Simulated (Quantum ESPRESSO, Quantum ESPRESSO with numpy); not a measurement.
## Band extrema and thermoelectric coefficients of SrO

Wanted: the gap, valleys, effective masses and constant-relaxation-time transport of SrO.

Main program and level: Quantum ESPRESSO 7.5; DFT LDA, scalar-relativistic, plane waves, PseudoDojo norm-conserving pseudopotentials.

Report form: the programs' logs are mostly left out.

### Step 1. Set-up

The structure is hexagonal, space group P6_3mc (No. 186). Conventional cell: a = 4.275 Å, b = 4.275 Å, c = 5.156 Å, α = 90.00°, β = 90.00°, γ = 120.00°. Nearest to Sr lie 5 O at 2.47 to 2.58 Å. Nearest to O lie 5 Sr at 2.47 to 2.58 Å. Farther neighbours and most contacts between anions are not listed.

### Step 2. A first look on a coarse mesh

A cheap first run: it tells metal from semiconductor and sets the mesh and the occupations of what follows.

probe.in

```
 &control
    calculation='scf',
    prefix='x',
    outdir='./tmp',
    pseudo_dir='./pseudo',
    tprnfor=.true.,
    tstress=.true.,
    verbosity='high',
 /
 &system
    ibrav=0,
    nat=4,
    ntyp=2,
    ecutwfc=84.0,
    occupations='smearing',
    smearing='gaussian',
    degauss=0.01,
 /
 &electrons
    conv_thr=1.0d-07,
    mixing_beta=0.7,
    electron_maxstep=100,
 /
ATOMIC_SPECIES
 Sr     87.6200  Sr.upf
 O      15.9990  O.upf
CELL_PARAMETERS angstrom
     4.275465927    0.000000000    0.000000000
    -2.137732963    3.702662106    0.000000000
     0.000000000    0.000000000    5.155595000
ATOMIC_POSITIONS crystal
 Sr     0.333333333   0.666666667   0.938128000
 Sr     0.666666667   0.333333333   0.438128000
 O      0.333333333   0.666666667   0.436872000
 O      0.666666667   0.333333333   0.936872000
K_POINTS automatic
 6 6 4 0 0 0
```

On the command line:

```bash
> OMP_NUM_THREADS=1 mpirun -n 4 pw.x -nk 4 -in probe.in > probe.out
```

It took 13 s on 4 MPI ranks of Arm Neoverse V2, shared host; peak memory 0.11 GiB; 50 s of CPU time.

A gap read on the k-mesh alone can miss the band edges.

This step gave:

| Quantity | Value |
| --- | --- |
| free energy | -2770.2344 eV |
| energy per atom | -692.5586 eV |
| volume per atom | 20.40 Å³ |
| pressure | -4.638 GPa |
| gap on the ground-state mesh | 2.467 eV |

The cell starts stretched (-4.6 GPa), and the mesh shows a gap of 2.47 eV.

### Step 3. Relaxing the structure

Band edges move by tens of meV for each per cent of volume, so cell and ions are relaxed before anything is read from the bands.

relax.in

```
 &control
    calculation='vc-relax',
    prefix='x',
    outdir='./tmp',
    pseudo_dir='./pseudo',
    tprnfor=.true.,
    tstress=.true.,
    forc_conv_thr=2.0d-05,
    etot_conv_thr=1.0d-07,
    nstep=40,
 /
 &system
    ibrav=0,
    nat=4,
    ntyp=2,
    ecutwfc=84.0,
    occupations='fixed',
    nbnd=18,
 /
 &electrons
    conv_thr=1.0d-11,
    mixing_beta=0.7,
    electron_maxstep=100,
 /
 &ions
 /
 &cell
    press_conv_thr=0.1,
 /
ATOMIC_SPECIES
 Sr     87.6200  Sr.upf
 O      15.9990  O.upf
CELL_PARAMETERS angstrom
     4.275465927    0.000000000    0.000000000
    -2.137732963    3.702662106    0.000000000
     0.000000000    0.000000000    5.155595000
ATOMIC_POSITIONS crystal
 Sr     0.333333333   0.666666667   0.938128000
 Sr     0.666666667   0.333333333   0.438128000
 O      0.333333333   0.666666667   0.436872000
 O      0.666666667   0.333333333   0.936872000
K_POINTS automatic
 6 6 6 0 0 0
```

On the command line:

```bash
> OMP_NUM_THREADS=1 mpirun -n 4 pw.x -nk 4 -in relax.in > relax.out
```

Elapsed: 2.4 min, on 4 MPI ranks; peak memory 0.11 GiB; 9.7 min of CPU time.

The steps of the relaxation:

```csv
step,energy less that of the first step (eV),largest force (eV/Å),volume (Å³)
1,0.0000,0.0104,81.62
2,-0.0464,0.0117,79.70
3,-0.0767,0.0122,76.84
4,-0.0769,0.0109,76.60
5,-0.0769,0.0096,76.60
6,-0.0769,0.0077,76.60
7,-0.0770,0.0045,76.60
8,-0.0770,0.0030,76.60
9,-0.0770,0.0019,76.60
10,-0.0770,0.0007,76.61
11,-0.0770,0.0002,76.61
12,-0.0766,0.0002,76.61
```

```csv
cell as run,before,after,change
a (Å),4.275,4.187,-2.1 %
b (Å),4.275,4.187,-2.1 %
c (Å),5.156,5.046,-2.1 %
volume (Å³/atom),20.40,19.15,-6.1 %
```

The relaxed structure:

```xyz
4
Lattice="4.1868 0.0000 0.0000 -2.0934 3.6258 0.0000 0.0000 0.0000 5.0463" Properties=species:S:1:pos:R:3 pbc="T T T"
Sr    0.0000    2.4172    4.7309
Sr    2.0934    1.2086    2.2077
O     0.0000    2.4172    2.2078
O     2.0934    1.2086    4.7310
```

Numbers from this step:

| Property | Result |
| --- | --- |
| free energy | -2770.3115 eV |
| energy per atom | -692.5779 eV |
| volume per atom | 19.15 Å³ |
| pressure | -0.01733 GPa |
| gap on the ground-state mesh | 2.654 eV |

The relaxation ends with a largest force of 1.8e-4 eV/Å.

### Step 4. Ground state

The self-consistent density of the unstrained cell, on which its band runs build.

scf.in

```
 &control
    calculation='scf',
    prefix='x',
    outdir='./tmp',
    pseudo_dir='./pseudo',
    tprnfor=.true.,
    tstress=.true.,
 /
 &system
    ibrav=0,
    nat=4,
    ntyp=2,
    ecutwfc=84.0,
    occupations='fixed',
    nbnd=18,
 /
 &electrons
    conv_thr=1.0d-12,
    mixing_beta=0.7,
    electron_maxstep=100,
 /
ATOMIC_SPECIES
 Sr     87.6200  Sr.upf
 O      15.9990  O.upf
CELL_PARAMETERS angstrom
     4.186757247    0.000000000    0.000000000
    -2.093378623    3.625838136    0.000000000
     0.000000000    0.000000000    5.046337504
ATOMIC_POSITIONS crystal
 Sr     0.333333333   0.666666667   0.937500000
 Sr     0.666666667   0.333333333   0.437500000
 O      0.333333333   0.666666667   0.437500000
 O      0.666666667   0.333333333   0.937500000
K_POINTS automatic
 6 6 6 0 0 0
```

On the command line:

```bash
> OMP_NUM_THREADS=1 mpirun -n 4 pw.x -nk 4 -in scf.in > scf.out
```

It took 20 s on 4 MPI ranks; peak memory 0.1 GiB; 78 s of CPU time.

At this level the gap is 2.65 eV on the k-mesh of the self-consistent run, which can miss the band edges.

### Step 5. Band mesh and path

Transport needs the bands over the whole zone. They are solved at fixed density on 18×18×12 points, with empty bands.

nscf.in, as its differences from scf.in of step 4:

```diff
@@ -1,3 +1,4 @@
  &control
-    calculation='scf',
+  verbosity = 'high'
+    calculation='nscf',
     prefix='x',
@@ -5,6 +6,5 @@
     pseudo_dir='./pseudo',
-    tprnfor=.true.,
-    tstress=.true.,
  /
  &system
+  nbnd = 26
     ibrav=0,
@@ -14,5 +14,6 @@
     occupations='fixed',
-    nbnd=18,
  /
  &electrons
+  diago_full_acc = .true.
+  diago_thr_init = 1.0d-9
     conv_thr=1.0d-12,
@@ -34,2 +35,2 @@
 K_POINTS automatic
- 6 6 6 0 0 0
+ 18 18 12 0 0 0
```

On the command line:

```bash
> OMP_NUM_THREADS=1 mpirun -n 4 pw.x -nk 4 -in nscf.in > nscf.out
```

Elapsed: 1.9 min, on 4 MPI ranks; peak memory 0.08 GiB; 7.6 min of CPU time.

This step gave:

| Quantity | Value |
| --- | --- |
| gap on the band mesh | 2.654 eV |

### Step 6. Bands along a path

Eigenvalues along a path through the zone show the dispersion between the points of the mesh.

A path through the symmetry points, for the eye.

bands.in, as its differences from nscf.in of step 5:

```diff
@@ -2,3 +2,3 @@
   verbosity = 'high'
-    calculation='nscf',
+    calculation='bands',
     prefix='x',
@@ -34,3 +34,12 @@
  O      0.666666667   0.333333333   0.937500000
-K_POINTS automatic
- 18 18 12 0 0 0
+K_POINTS crystal
+ 75
+   0.000000000  0.000000000  0.000000000 1
+   0.062500000  0.000000000  0.000000000 1
+   0.125000000  0.000000000  0.000000000 1
+   0.187500000  0.000000000  0.000000000 1
+   0.250000000  0.000000000  0.000000000 1
+   0.312500000  0.000000000  0.000000000 1
+   0.375000000  0.000000000  0.000000000 1
+   0.437500000  0.000000000  0.000000000 1
+      [... 67 more points cut here ...]
```

On the command line:

```bash
> OMP_NUM_THREADS=1 mpirun -n 4 pw.x -nk 4 -in bands.in > bands.out
```

Run time: 32 s. Hardware: 4 MPI ranks; peak memory 0.09 GiB; 2.1 min of CPU time.

The electronic bands at the labelled points (eV, zero at the Fermi or highest occupied level of the dense run; v1 is the highest filled band, c1 the lowest empty one):

```csv
point,v4,v3,v2,v1,c1,c2,c3,c4
Γ,-0.92,-0.92,-0.19,0.00,2.65,6.19,6.19,7.41
halfway,-0.75,-0.61,-0.26,-0.14,4.06,5.51,5.53,7.23
M,-0.32,-0.30,-0.28,-0.28,4.27,4.79,5.05,7.49
halfway,-0.31,-0.30,-0.30,-0.15,3.92,3.92,6.33,7.61
K,-0.32,-0.31,-0.31,-0.04,3.57,3.60,7.49,7.60
halfway,-0.60,-0.53,-0.27,-0.18,4.25,4.75,6.27,6.99
Γ,-0.92,-0.92,-0.19,0.00,2.65,6.19,6.19,7.41
halfway,-1.02,-1.02,-0.78,-0.74,3.23,6.00,6.85,6.85
A,-1.18,-1.18,-1.18,-1.18,4.39,4.39,8.11,8.11
halfway,-1.05,-1.05,-0.81,-0.81,5.23,5.23,7.83,7.83
L,-0.97,-0.97,-0.42,-0.42,4.94,4.94,7.57,7.57
halfway,-0.96,-0.96,-0.38,-0.38,4.60,4.60,7.78,7.78
H,-0.93,-0.93,-0.34,-0.34,4.32,4.32,7.76,7.76
halfway,-1.04,-1.04,-0.71,-0.71,5.21,5.21,7.78,7.78
A,-1.18,-1.18,-1.18,-1.18,4.39,4.39,8.11,8.11
jump to L,-0.97,-0.97,-0.42,-0.42,4.94,4.94,7.57,7.57
halfway,-0.77,-0.72,-0.35,-0.35,4.48,5.03,5.79,7.86
M,-0.32,-0.30,-0.28,-0.28,4.27,4.79,5.05,7.49
jump to H,-0.93,-0.93,-0.34,-0.34,4.32,4.32,7.76,7.76
halfway,-0.75,-0.75,-0.34,-0.19,3.83,4.09,7.11,7.87
K,-0.32,-0.31,-0.31,-0.04,3.57,3.60,7.49,7.60
```

On this path the gap is direct, 2.65 eV, with the valence top at Γ and the conduction bottom at Γ.

### Step 7. Curvature at the band edges

Central differences along 13 directions give the curvature at each extremum. Two step lengths are used, which the caption names.

Edit bands.in of step 6 so:

```diff
@@ -35,11 +35,11 @@
 K_POINTS crystal
- 75
+ 212
    0.000000000  0.000000000  0.000000000 1
-   0.062500000  0.000000000  0.000000000 1
-   0.125000000  0.000000000  0.000000000 1
-   0.187500000  0.000000000  0.000000000 1
-   0.250000000  0.000000000  0.000000000 1
-   0.312500000  0.000000000  0.000000000 1
-   0.375000000  0.000000000  0.000000000 1
-   0.437500000  0.000000000  0.000000000 1
-      [... 67 more points cut here ...]
+   0.005330745 -0.002665372  0.000000000 1
+   0.000000000  0.004616560  0.000000000 1
+   0.000000000  0.000000000  0.006425196 1
+   0.003769406  0.001379698  0.000000000 1
+   0.003769406 -0.005149104  0.000000000 1
+   0.003769406 -0.001884703  0.004543300 1
+   0.003769406 -0.001884703 -0.004543300 1
+      [... 204 more points cut here ...]
```

The job ended after 88 s (4 MPI ranks; peak memory 0.09 GiB).

Numbers from this step:

* gap: 2.654 eV
* least direct gap at the extrema: 2.654 eV

Principal masses from central differences at 0.008 and 0.03 1/Å; none where several bands meet, where no mass tensor could be fitted or where the gap at the point is too small for a parabola; 0.04 and 0.08 1/Å away from Γ, extrapolated to zero step, since the plane-wave count jumps with k. Band extrema:

```csv
band,point,k1,k2,k3,valleys in the zone,degeneracy,E - E_VBM (eV),direct gap there (eV),m1 (m_e),m2 (m_e),m3 (m_e),DOS mass of one valley (m_e),conductivity mass (m_e),non-parabolicity (1/eV)
conduction,Γ,0,0,0,1,1,2.654,2.654,0.356,0.356,0.477,0.393,0.389,-
conduction,K,0.3333,0.3333,0,2,1,3.57,3.606,0.551,0.686,0.686,0.638,0.634,-
valence,Γ,0,0,0,1,1,0,2.654,0.315,3.92,3.92,1.69,0.815,-
valence,K,0.3333,0.3333,0,2,1,-0.0361,3.606,1.6,1.6,1.81,1.67,1.67,-
```

Cartesian directions of the cell. Directional masses, by row:

```csv
band,point,branch from the edge,offset from the edge (eV),m along 100 (m_e),m along 010 (m_e),m along 001 (m_e),m along 110 (m_e),m along 101 (m_e),m along 011 (m_e),m along 111 (m_e)
conduction,Γ,1,0,0.356,0.356,0.477,0.356,0.408,0.408,0.389
conduction,K,1,0,0.686,0.686,0.551,0.686,0.611,0.611,0.634
conduction,K,2,0.0295,0.583,0.583,1.56,0.583,0.849,0.849,0.737
valence,Γ,1,0,3.91,3.91,0.315,3.91,0.584,0.584,0.817
valence,K,1,0,1.6,1.6,1.81,1.6,1.7,1.7,1.67
```

The band alignment (eV, zero at the valence-band maximum):

```csv
,energy (eV)
conduction Γ,2.65
conduction K,3.57
conduction K,3.60
valence Γ,0.00
valence K,-0.04
```

The refined gap is 2.654 eV, within a few meV of the value on the ground-state mesh.

### Step 8. Transport from the interpolated bands

Boltzmann transport with one relaxation time: doping only moves the chemical potential, and τ drops out of the Seebeck and Hall coefficients.

This step: DFT LDA, scalar-relativistic, plane waves, PseudoDojo norm-conserving pseudopotentials (Quantum ESPRESSO with numpy post-processing).

This step gave:

| Property | Result |
| --- | --- |
| hole density-of-states mass at 300 K | 2.39 m_e, all valleys |
| electron density-of-states mass at 300 K | 0.401 m_e, all valleys; rough where light |
| gap used | 2.654 eV |

[end of part 1 of 2]

[Launcher and loader lines and one remark on files are left out of these logs.]

[Logs are printed without paths, hosts, clocks, repeated set-up lines and the standing remarks that a program may print on its own settings, such as how far it seeks lower states.]

[Hosts, paths, dates, database ids (printed as entryN), source tags and the programs' standing remarks are cut or masked in the printed files.]
